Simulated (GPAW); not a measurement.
# Bands by layer and vacuum level of the (111) face of fcc Al (6-atom slab)

How far below the vacuum do the levels of the (111) face of fcc Al (6-atom slab) lie, and where along the normal do they sit?

Measurements to set the runs against:
- Work function, clean Al(111): 4.24 eV (quoted literature experimental value). Quoted in “Microstructure, Corrosion and Mechanical Properties of TiC Particles/Al-5Mg Composite Fillers for Tungsten Arc Welding of 5083 Aluminum Alloy”, 2019, pmc:6766326.

Calculated with GPAW 26.7.0; DFT, PBEsol, PAW datasets of GPAW, plane waves, scalar-relativistic.

### 1. The starting structure

The cell holds 6 atoms: 6 Al. Cell: a = 2.864 Å, b = 2.864 Å, c = 25.691 Å, α = 90.0°, β = 90.0°, γ = 60.0°. It derives from Al. How the cell was made: stoichiometric; both faces alike; layers: 6. Regions: L1, 1 atom (1 Al); L2, 1 atom (1 Al); L3, 1 atom (1 Al); mid, 1 atom (1 Al); rest, 2 atoms (2 Al). Vacuum lies along c.

Structure file:

```xyz
6
Lattice="2.8638 0.0000 0.0000 1.4319 2.4801 0.0000 0.0000 0.0000 25.6913" Properties=species:S:1:pos:R:3
Al    0.0000    0.0000   18.6913
Al    2.8638    1.6534   16.3531
Al    1.4319    0.8267   14.0148
Al    0.0000    0.0000   11.6765
Al    2.8638    1.6534    9.3383
Al    1.4319    0.8267    7.0000
```

### 2. Relaxing the atoms

The cut or typed positions aren't at rest, and spectra shift with geometry, so the relaxation comes first. 2 atoms are held to stand for the bulk.

run.py

```python
import json
import numpy as np
from ase import Atoms
from ase.parallel import paropen
from gpaw import GPAW, PW, FermiDirac, Mixer, MixerDif, setup_paths
from ase.constraints import FixAtoms
from ase.optimize import BFGS

setup_paths.insert(0, '.')
atoms = Atoms(['Al', 'Al', 'Al', 'Al', 'Al', 'Al'],
              cell=[[2.863782, 0.0, 0.0], [1.431891, 2.480108, 0.0], [0.0, 0.0, 25.691343]],
              scaled_positions=[[0.0, 0.0, 0.727535], [0.666667, 0.666667, 0.636521], [0.333333, 0.333333, 0.545507], [0.0, 0.0, 0.454493], [0.666667, 0.666667, 0.363479], [0.333333, 0.333333, 0.272465]],
              pbc=(True, True, True))
params = dict(mode=PW(420),
              xc='PBEsol',
              kpts={'size': (12, 12, 1), 'gamma': True},
              occupations=FermiDirac(0.05),
              nbands=-8,
              maxiter=200,
              txt='gs.txt',
              mixer=Mixer(0.05, 8, 80))
atoms.set_constraint(FixAtoms([2, 3]))
atoms.calc = calc = GPAW(**params)
opt = BFGS(atoms, trajectory='relax.traj', logfile='relax.log')
done = opt.run(fmax=0.03, steps=45)
atoms.get_potential_energy()
ef = calc.get_fermi_level()
nk, ns = len(calc.get_ibz_k_points()), calc.get_number_of_spins()
out = dict(free=atoms.get_potential_energy(force_consistent=True), ef=ef, nel=calc.get_number_of_electrons(), cell=atoms.cell[:], frac=atoms.get_scaled_positions(wrap=False),
           eig=[[calc.get_eigenvalues(k, s) for k in range(nk)] for s in range(ns)], forces=atoms.get_forces(apply_constraint=False), done=bool(done))
out['v'] = calc.get_electrostatic_potential().mean(axis=(0, 1))
with paropen('out.json', 'w') as f:
    json.dump(out, f, default=lambda a: a.tolist())
```

Launch:

```sh
$ gpaw-setup -f PBEsol Al > setup.log
$ OMP_NUM_THREADS=1 mpirun -n 2 gpaw python run.py > run.log
```

Numbers of over 12 decimals in the logs are rounded to 6 here.

What it wrote:

```text
__  _  _
 | _ |_)|_||  |
 |__||  | ||/\| - 26.7.0

units:  Angstrom and eV
cores:  2
OpenMP: True

Versions:

Paths:
        _gpaw.cpython-312-x86_64-linux-gnu.so

Git-hashes:

OMP_NUM_THREADS: 1

Environment variables:
  GPAW_CPUPY:          False
  GPAW_DEBUG:          False
  GPAW_MPI_BACKEND:    cgpaw
  GPAW_MPI_OPTIONS:    None
  GPAW_NO_C_EXTENSION: False
  GPAW_NO_GPU_MPI:     False
  GPAW_TRACE:          False
  GPAW_USE_GPUS:       False

Input parameters:
  mode=PW(ecut=420.0),
  kpts=MonkhorstPack(size=(12, 12, 1), gamma=True),
  maxiter=200,
  mixer=Pulay(name='pulay', nmaxold=8, beta=0.05, weight=80, sigma=0.015, g_ss=None),
  nbands=-8,
  occupations=Occupations(name='fermi-dirac', width=0.05, fixmagmom=False),
  xc=XC(name='PBEsol')

Diagonalizing LCAO Hamiltonian
Converting LCAO to pw mode

       Al

               Al

           Al

       Al

               Al

           Al

Atoms  # Å, Bohr magnetons
|   | symbol |        x |        y |         z |    initial magnetic moments |
|---|--------|----------|----------|-----------|-----------------------------|
| 0 |     Al | 0.000000 | 0.000000 | 18.691351 | ( 0.0000,  0.0000,  0.0000) |
| 1 |     Al | 2.863783 | 1.653406 | 16.353079 | ( 0.0000,  0.0000,  0.0000) |
| 2 |     Al | 1.431890 | 0.826702 | 14.014807 | ( 0.0000,  0.0000,  0.0000) |
| 3 |     Al | 0.000000 | 0.000000 | 11.676536 | ( 0.0000,  0.0000,  0.0000) |
| 4 |     Al | 2.863783 | 1.653406 |  9.338264 | ( 0.0000,  0.0000,  0.0000) |
| 5 |     Al | 1.431890 | 0.826702 |  6.999992 | ( 0.0000,  0.0000,  0.0000) |

Unit cell  # Å
| periodic |        x |        y |         z |   lengths |    angles |
|----------|----------|----------|-----------|-----------|-----------|
|      yes | 2.863782 | 0.000000 |  0.000000 |  2.863782 | 90.000000 |
|      yes | 1.431891 | 2.480108 |  0.000000 |  2.863782 | 90.000000 |
|      yes | 0.000000 | 0.000000 | 25.691343 | 25.691343 | 60.000000 |

Number of symmetries: 1
Symmetry operations  # r_c * U_cc + t_c -> r_c
|   | kind |            matrix            |
|---|------|------------------------------|
| 0 |  E   |  1, 0, 0,  0, 1, 0,  0, 0, 1 |

BZ-sampling:
  Number of BZ points: 144
  Number of IBZ points: 74

  Monkhorst-Pack size: [12, 12, 1]
  Monkhorst-Pack shift: [0.041667, 0.041667, 0.0]

K-points  # in reciprocal-cell coordinates
|     |                                coordinates |     weight |
|-----|--------------------------------------------|------------|
|   0 | ( -0.00000000,  -0.00000000,   0.00000000) | 0.00694444 |
|   1 | ( -0.00000000,   0.08333333,   0.00000000) | 0.01388889 |
|   2 | ( -0.00000000,   0.16666667,   0.00000000) | 0.01388889 |
|   3 | ( -0.00000000,   0.25000000,   0.00000000) | 0.01388889 |
|   4 | ( -0.00000000,   0.33333333,   0.00000000) | 0.01388889 |
|   5 | ( -0.00000000,   0.41666667,   0.00000000) | 0.01388889 |
|   6 | ( -0.00000000,   0.50000000,   0.00000000) | 0.00694444 |
|   7 | (  0.08333333,  -0.41666667,   0.00000000) | 0.01388889 |
|   8 | (  0.08333333,  -0.33333333,   0.00000000) | 0.01388889 |
|   9 | (  0.08333333,  -0.25000000,   0.00000000) | 0.01388889 |
| ... |                                            |            |
|  73 | (  0.50000000,   0.50000000,   0.00000000) | 0.00694444 |

Plane wave coefficients: 3601
Cutoff: 420.0 eV

Spin-components: 1 (collinear spins)
Bands:           17
Projectors:      30
Spin-degeneracy: 2
Datatype:        complex128

  Storage: CPU
  Wave functions: 72_480_928 bytes (36_240_464 per core)
  Projectors: 85_271_680 bytes (42_635_840 per core)

Parallelization:
  kpt:    2
  domain: 1
  band:   1

Density:
  Valence electrons: 18.0
  Components: 1
  Grid points: [ 14  14 125]
  Charge: 0.0  # |e|

Potential:
  Grid points: [ 14  14 125]

species:
  Al:
    name:    Aluminium
    Z:       13.0
    valence: 3
    core:    10
    charge:  0.0  # [|e|]
    compensation charges:
      type: gauss
      rc: 0.34  # [Å]
      lmax: 2
    cutoffs:
      filter: 1.91  # [Å]
      core: 2.36  # [Å]
    projectors
    | kind |    occ | energy [eV] | rcut [Å] |
    |------|--------|-------------|----------|
    |   3s |  2.000 |      -7.715 |    1.085 |
    |   3p |  1.000 |      -2.689 |    1.085 |
    |    s |        |      19.497 |    1.085 |
    |    p |        |      24.522 |    1.085 |
    |    d |        |       0.000 |    1.085 |

    Using partial waves for Al as LCAO basis

Reference energy: -39540.766361  # eV

eigensolver:
  PPCG
  Converge bands: occupied
  niter=2

density mixing:
  Pulay-Mixer
  Linear mixing parameters: 0.05
  Old densities: 8
  Fourier metric: weight=80, sigma=0.015

occupation numbers:
  Fermi-Dirac:
    width: 0.0500  # eV

poisson solver:
  ecut: 3360.0  # eV

xc functional:
  name: PBEsol with 2 nearest neighbor stencil

Initialization done in: 2.243 s

convergence criteria:
- Maximum [total energy] change in last 3 cyles: 0.0005 eV / valence electron
- Maximum integral of absolute [dens]ity change: 0.0001 electrons / valence electron
- Maximum integral of absolute [eigenst]ate change: 4e-08 eV^2 / valence electron
maximum number of iterations: 200

SCF iterations
|iter     |     time |      energy | eigst |  dens |
|---------|----------|-------------|-------|-------|
|iter:   1|          |  -23.891492 | -0.15 |       |
|iter:   2|          |  -23.779701 | -1.61 | -0.90 |
|iter:   3|          |  -23.746548 | -2.89 | -0.96 |
|iter:   4|          |  -23.685758 | -2.77 | -0.98 |
|iter:   5|          |  -23.670641 | -2.81 | -1.11 |
|iter:   6|          |  -23.664813 | -3.34 | -1.39 |
|iter:   7|          |  -23.697635 | -3.15 | -1.57 |
|iter:   8|          |  -23.658915 | -3.10 | -1.67 |
|iter:   9|          |  -23.658072 | -4.44 | -2.29 |
|iter:  10|          |  -23.657955c| -4.73 | -2.34 |
|iter:  11|          |  -23.657910c| -5.85 | -2.89 |
|iter:  12|          |  -23.657949c| -5.89 | -3.00 |
|iter:  13|          |  -23.657956c| -6.91 | -3.45 |
|iter:  14|          |  -23.657959c| -7.49c| -3.55 |
|iter:  15|          |  -23.657957c| -7.61c| -3.69 |
|iter:  16|          |  -23.657957c| -7.75c| -3.80 |
|iter:  17|          |  -23.657957c| -7.66c| -3.87 |
|iter:  18|          |  -23.657957c| -7.57c| -4.01c|

Converged in 18 steps
SCF loop duration: 45.947 s (2.553 s/step)
Energy contributions relative to reference atoms: (reference = -39540.766361)

Energy contributions:
  Kinetic:          19.938024
  Coulomb:         -10.225252
  Zero:             -0.027123
  External:          0.000000
  Xc:              -33.329426
  Entropy:          -0.028359
  Spinorbit:         0.000000
[...]
- Maximum integral of absolute [dens]ity change: 0.0001 electrons / valence electron
- Maximum integral of absolute [eigenst]ate change: 4e-08 eV^2 / valence electron
maximum number of iterations: 200

SCF iterations
|iter     |     time |      energy | eigst |  dens |
|---------|----------|-------------|-------|-------|
|iter:   1|          |  -23.721859 | -3.08 |       |
|iter:   2|          |  -23.675613 | -3.60 | -1.57 |
|iter:   3|          |  -23.668559 | -4.64 | -1.94 |
|iter:   4|          |  -23.665357 | -4.28 | -2.23 |
[...]
|iter:  12|          |  -23.664357c| -8.09c| -3.87 |
|iter:  13|          |  -23.664359c| -8.22c| -4.35c|

Converged in 13 steps
SCF loop duration: 38.145 s (2.934 s/step)
Energy contributions relative to reference atoms: (reference = -39540.766361)

Energy contributions:
  Kinetic:          21.155359
  Coulomb:         -11.153656
  Zero:             -0.035564
  External:          0.000000
  Xc:              -33.616659
  Entropy:          -0.027677
  Spinorbit:         0.000000
  ----------------------------
  Free energy:     -23.678197
  Extrapolated:    -23.664359

dipole moment: (-14.828702, -8.561355, -0.000595)  # |e|*Ang

Fermi level: 1.932
Eigenvalues  # (at kpt = [-0.000, -0.000, 0.000])
| band index |      eig [eV] | occ [0-2] |
|------------|---------------|-----------|
[...]
No gap
No difference between direct/indirect transitions

Forces  # eV/Ang
|        x |        y |        z |
|----------|----------|----------|
[...]
Force computation time: 0.474  # s

[...]
Al

           Al

Atoms  # Å, Bohr magnetons
|   | symbol |        x |        y |         z |    initial magnetic moments |
|---|--------|----------|----------|-----------|-----------------------------|
[...]
| 4 |     Al | 2.863782 | 1.653405 |  9.392086 | ( 0.0000,  0.0000,  0.0000) |
| 5 |     Al | 1.431891 | 0.826702 |  7.046362 | ( 0.0000,  0.0000,  0.0000) |

Unit cell  # Å
| periodic |        x |        y |         z |   lengths |    angles |
|----------|----------|----------|-----------|-----------|-----------|
|      yes | 2.863782 | 0.000000 |  0.000000 |  2.863782 | 90.000000 |
|      yes | 1.431891 | 2.480108 |  0.000000 |  2.863782 | 90.000000 |
|      yes | 0.000000 | 0.000000 | 25.691343 | 25.691343 | 60.000000 |

Initialization done in: 0.640 s

convergence criteria:
- Maximum [total energy] change in last 3 cyles: 0.0005 eV / valence electron
- Maximum integral of absolute [dens]ity change: 0.0001 electrons / valence electron
- Maximum integral of absolute [eigenst]ate change: 4e-08 eV^2 / valence electron
maximum number of iterations: 200

SCF iterations
|iter     |     time |      energy | eigst |  dens |
|---------|----------|-------------|-------|-------|
|iter:   1|          |  -23.669892c| -3.85 |       |
[...]
|iter:   9|          |  -23.664744c| -7.51c| -3.43 |
|iter:  10|          |  -23.664760c| -7.16 | -3.70 |
|iter:  11|          |  -23.664744c| -7.67c| -3.84 |
|iter:  12|          |  -23.664744c| -8.64c| -4.25c|

Converged in 12 steps
SCF loop duration: 33.943 s (2.829 s/step)
Energy contributions relative to reference atoms: (reference = -39540.766361)

Energy contributions:
  Kinetic:          21.450442
  Coulomb:         -11.374103
  Zero:             -0.035764
  External:          0.000000
  Xc:              -33.691191
  Entropy:          -0.028257
  Spinorbit:         0.000000
  ----------------------------
  Free energy:     -23.678872
  Extrapolated:    -23.664744

dipole moment: (-14.829113, -8.561592, -0.001079)  # |e|*Ang

Fermi level: 1.924
Eigenvalues  # (at kpt = [-0.000, -0.000, 0.000])
| band index |      eig [eV] | occ [0-2] |
|------------|---------------|-----------|
[...]
No gap
No difference between direct/indirect transitions

Forces  # eV/Ang
|        x |        y |        z |
|----------|----------|----------|
[...]
|  0.00000 |  0.00000 | -0.04524 |  # Al   4
|  0.00000 |  0.00000 |  0.03154 |  # Al   5

Force computation time: 0.417  # s

       Al

               Al

           Al

       Al

               Al

           Al

Atoms  # Å, Bohr magnetons
|   | symbol |        x |        y |         z |    initial magnetic moments |
|---|--------|----------|----------|-----------|-----------------------------|
| 0 |     Al | 0.000000 | 0.000000 | 18.635682 | ( 0.0000,  0.0000,  0.0000) |
| 1 |     Al | 2.863781 | 1.653405 | 16.302651 | ( 0.0000,  0.0000,  0.0000) |
| 2 |     Al | 1.431890 | 0.826702 | 14.014807 | ( 0.0000,  0.0000,  0.0000) |
| 3 |     Al | 0.000000 | 0.000000 | 11.676536 | ( 0.0000,  0.0000,  0.0000) |
| 4 |     Al | 2.863782 | 1.653405 |  9.388697 | ( 0.0000,  0.0000,  0.0000) |
| 5 |     Al | 1.431891 | 0.826703 |  7.055685 | ( 0.0000,  0.0000,  0.0000) |

Unit cell  # Å
| periodic |        x |        y |         z |   lengths |    angles |
|----------|----------|----------|-----------|-----------|-----------|
|      yes | 2.863782 | 0.000000 |  0.000000 |  2.863782 | 90.000000 |
|      yes | 1.431891 | 2.480108 |  0.000000 |  2.863782 | 90.000000 |
|      yes | 0.000000 | 0.000000 | 25.691343 | 25.691343 | 60.000000 |

Initialization done in: 0.666 s

convergence criteria:
- Maximum [total energy] change in last 3 cyles: 0.0005 eV / valence electron
- Maximum integral of absolute [dens]ity change: 0.0001 electrons / valence electron
- Maximum integral of absolute [eigenst]ate change: 4e-08 eV^2 / valence electron
maximum number of iterations: 200

SCF iterations
|iter     |     time |      energy | eigst |  dens |
|---------|----------|-------------|-------|-------|
|iter:   1|          |  -23.668465c| -3.84 |       |
|iter:   2|          |  -23.666749c| -5.01 | -2.18 |
|iter:   3|          |  -23.665598c| -5.06 | -2.38 |
|iter:   4|          |  -23.665135c| -5.29 | -2.62 |
|iter:   5|          |  -23.665084c| -6.66 | -2.85 |
|iter:   6|          |  -23.664834c| -5.53 | -2.90 |
|iter:   7|          |  -23.664782c| -6.56 | -3.43 |
|iter:   8|          |  -23.664789c| -7.08 | -3.54 |
|iter:   9|          |  -23.664794c| -7.76c| -3.74 |
|iter:  10|          |  -23.664797c| -7.77c| -4.09c|

Converged in 10 steps
SCF loop duration: 30.509 s (3.051 s/step)
Energy contributions relative to reference atoms: (reference = -39540.766361)

Energy contributions:
  Kinetic:          21.703433
  Coulomb:         -11.560543
  Zero:             -0.035932
  External:          0.000000
  Xc:              -33.757263
  Entropy:          -0.028983
  Spinorbit:         0.000000
  ----------------------------
  Free energy:     -23.679288
  Extrapolated:    -23.664797

dipole moment: (-14.829272, -8.561684, -0.001396)  # |e|*Ang

Fermi level: 1.918
Eigenvalues  # (at kpt = [-0.000, -0.000, 0.000])
| band index |      eig [eV] | occ [0-2] |
|------------|---------------|-----------|
[...]
|          9 |         4.468 |     0.000 |
|         10 |         5.586 |     0.000 |
|         11 |         6.633 |     0.000 |
|         12 |         6.740 |     0.000 |
|         13 |         8.833 |     0.000 |
|         14 |         8.957 |     0.000 |
|         15 |        11.653 |     0.000 |
|         16 |        11.755 |     0.000 |

No gap
No difference between direct/indirect transitions

Forces  # eV/Ang
|        x |        y |        z |
|----------|----------|----------|
| -0.00000 | -0.00000 |  0.00114 |  # Al   0
| -0.00000 | -0.00000 |  0.00563 |  # Al   1
|  0.00000 |  0.00000 | -0.06268 |  # Al   2
| -0.00000 | -0.00000 |  0.06267 |  # Al   3
|  0.00000 |  0.00000 | -0.00562 |  # Al   4
| -0.00000 | -0.00000 | -0.00115 |  # Al   5

Force computation time: 0.424  # s

timing:  # [seconds]
  Total:  265.185  # ━━━━━━━━━━━━━━━━━━━━━━━━━━━━━━━━━━━━━━━━━━━━━━━━━━━━━━━━
  Init:     1.779  # ╸
  SCF:    254.895  # ━━━━━━━━━━━━━━━━━━━━━━━━━━━━━━━━━━━━━━━━━━━━━━━━━━━━━━
  Forces:   3.302  # ╸
  Move:     4.382  # ━

Max RSS: 259.281  # MiB
```

Elapsed: 4.5 min, on 2 MPI ranks of Intel Xeon at 2.80GHz (Skylake/Cascade Lake), shared host; 8.7 min of CPU time.

Relaxation path:

```csv
step,energy less that of the first step (eV),largest force (eV/Å)
1,0.0000,0.1179
2,-0.0004,0.1102
3,-0.0047,0.0758
4,-0.0050,0.0774
5,-0.0054,0.0762
6,-0.0064,0.0607
7,-0.0068,0.0453
8,-0.0068,0.0056
```

The atoms that moved most (Å):

```
atom     dx     dy      dz  length
 Al6  0.000  0.000   0.056   0.056
 Al1  0.000  0.000  -0.056   0.056
 Al5  0.000  0.000   0.050   0.050
 Al2  0.000  0.000  -0.050   0.050
```

Final coordinates:

```
Al
1.0
     2.86378    0.00000    0.00000
     1.43189    2.48011    0.00000
     0.00000    0.00000   25.69134
Al
6
Direct
  0.00000 0.00000 0.72537
  0.66667 0.66667 0.63456
  0.33333 0.33333 0.54551
  0.00000 0.00000 0.45449
  0.66667 0.66667 0.36544
  0.33333 0.33333 0.27463
```

Numbers from this step:

```yaml
free_energy: -23.68 eV
fermi_energy: 1.918 eV
work_function_upper_face: 4.205 eV
work_function_lower_face: 4.205 eV
```

The relaxation ends 1.1 meV an atom lower, with a reported largest force of 0.0056 eV/Å.

(Part 1 of 3 ends here.)

[Logs are printed without paths, hosts, clocks, repeated set-up lines and the standing remarks that a program may print on its own settings, such as how far it seeks lower states.]

[Hosts, paths, dates, database ids (printed as entryN), source tags and the programs' standing remarks are cut or masked in the printed files.]

[Maps of the electrostatic potential energy from the unnamed code leave out the sawtooth potential of an applied field or a dipole correction, so their vacuum need not be flat; work functions include it.]
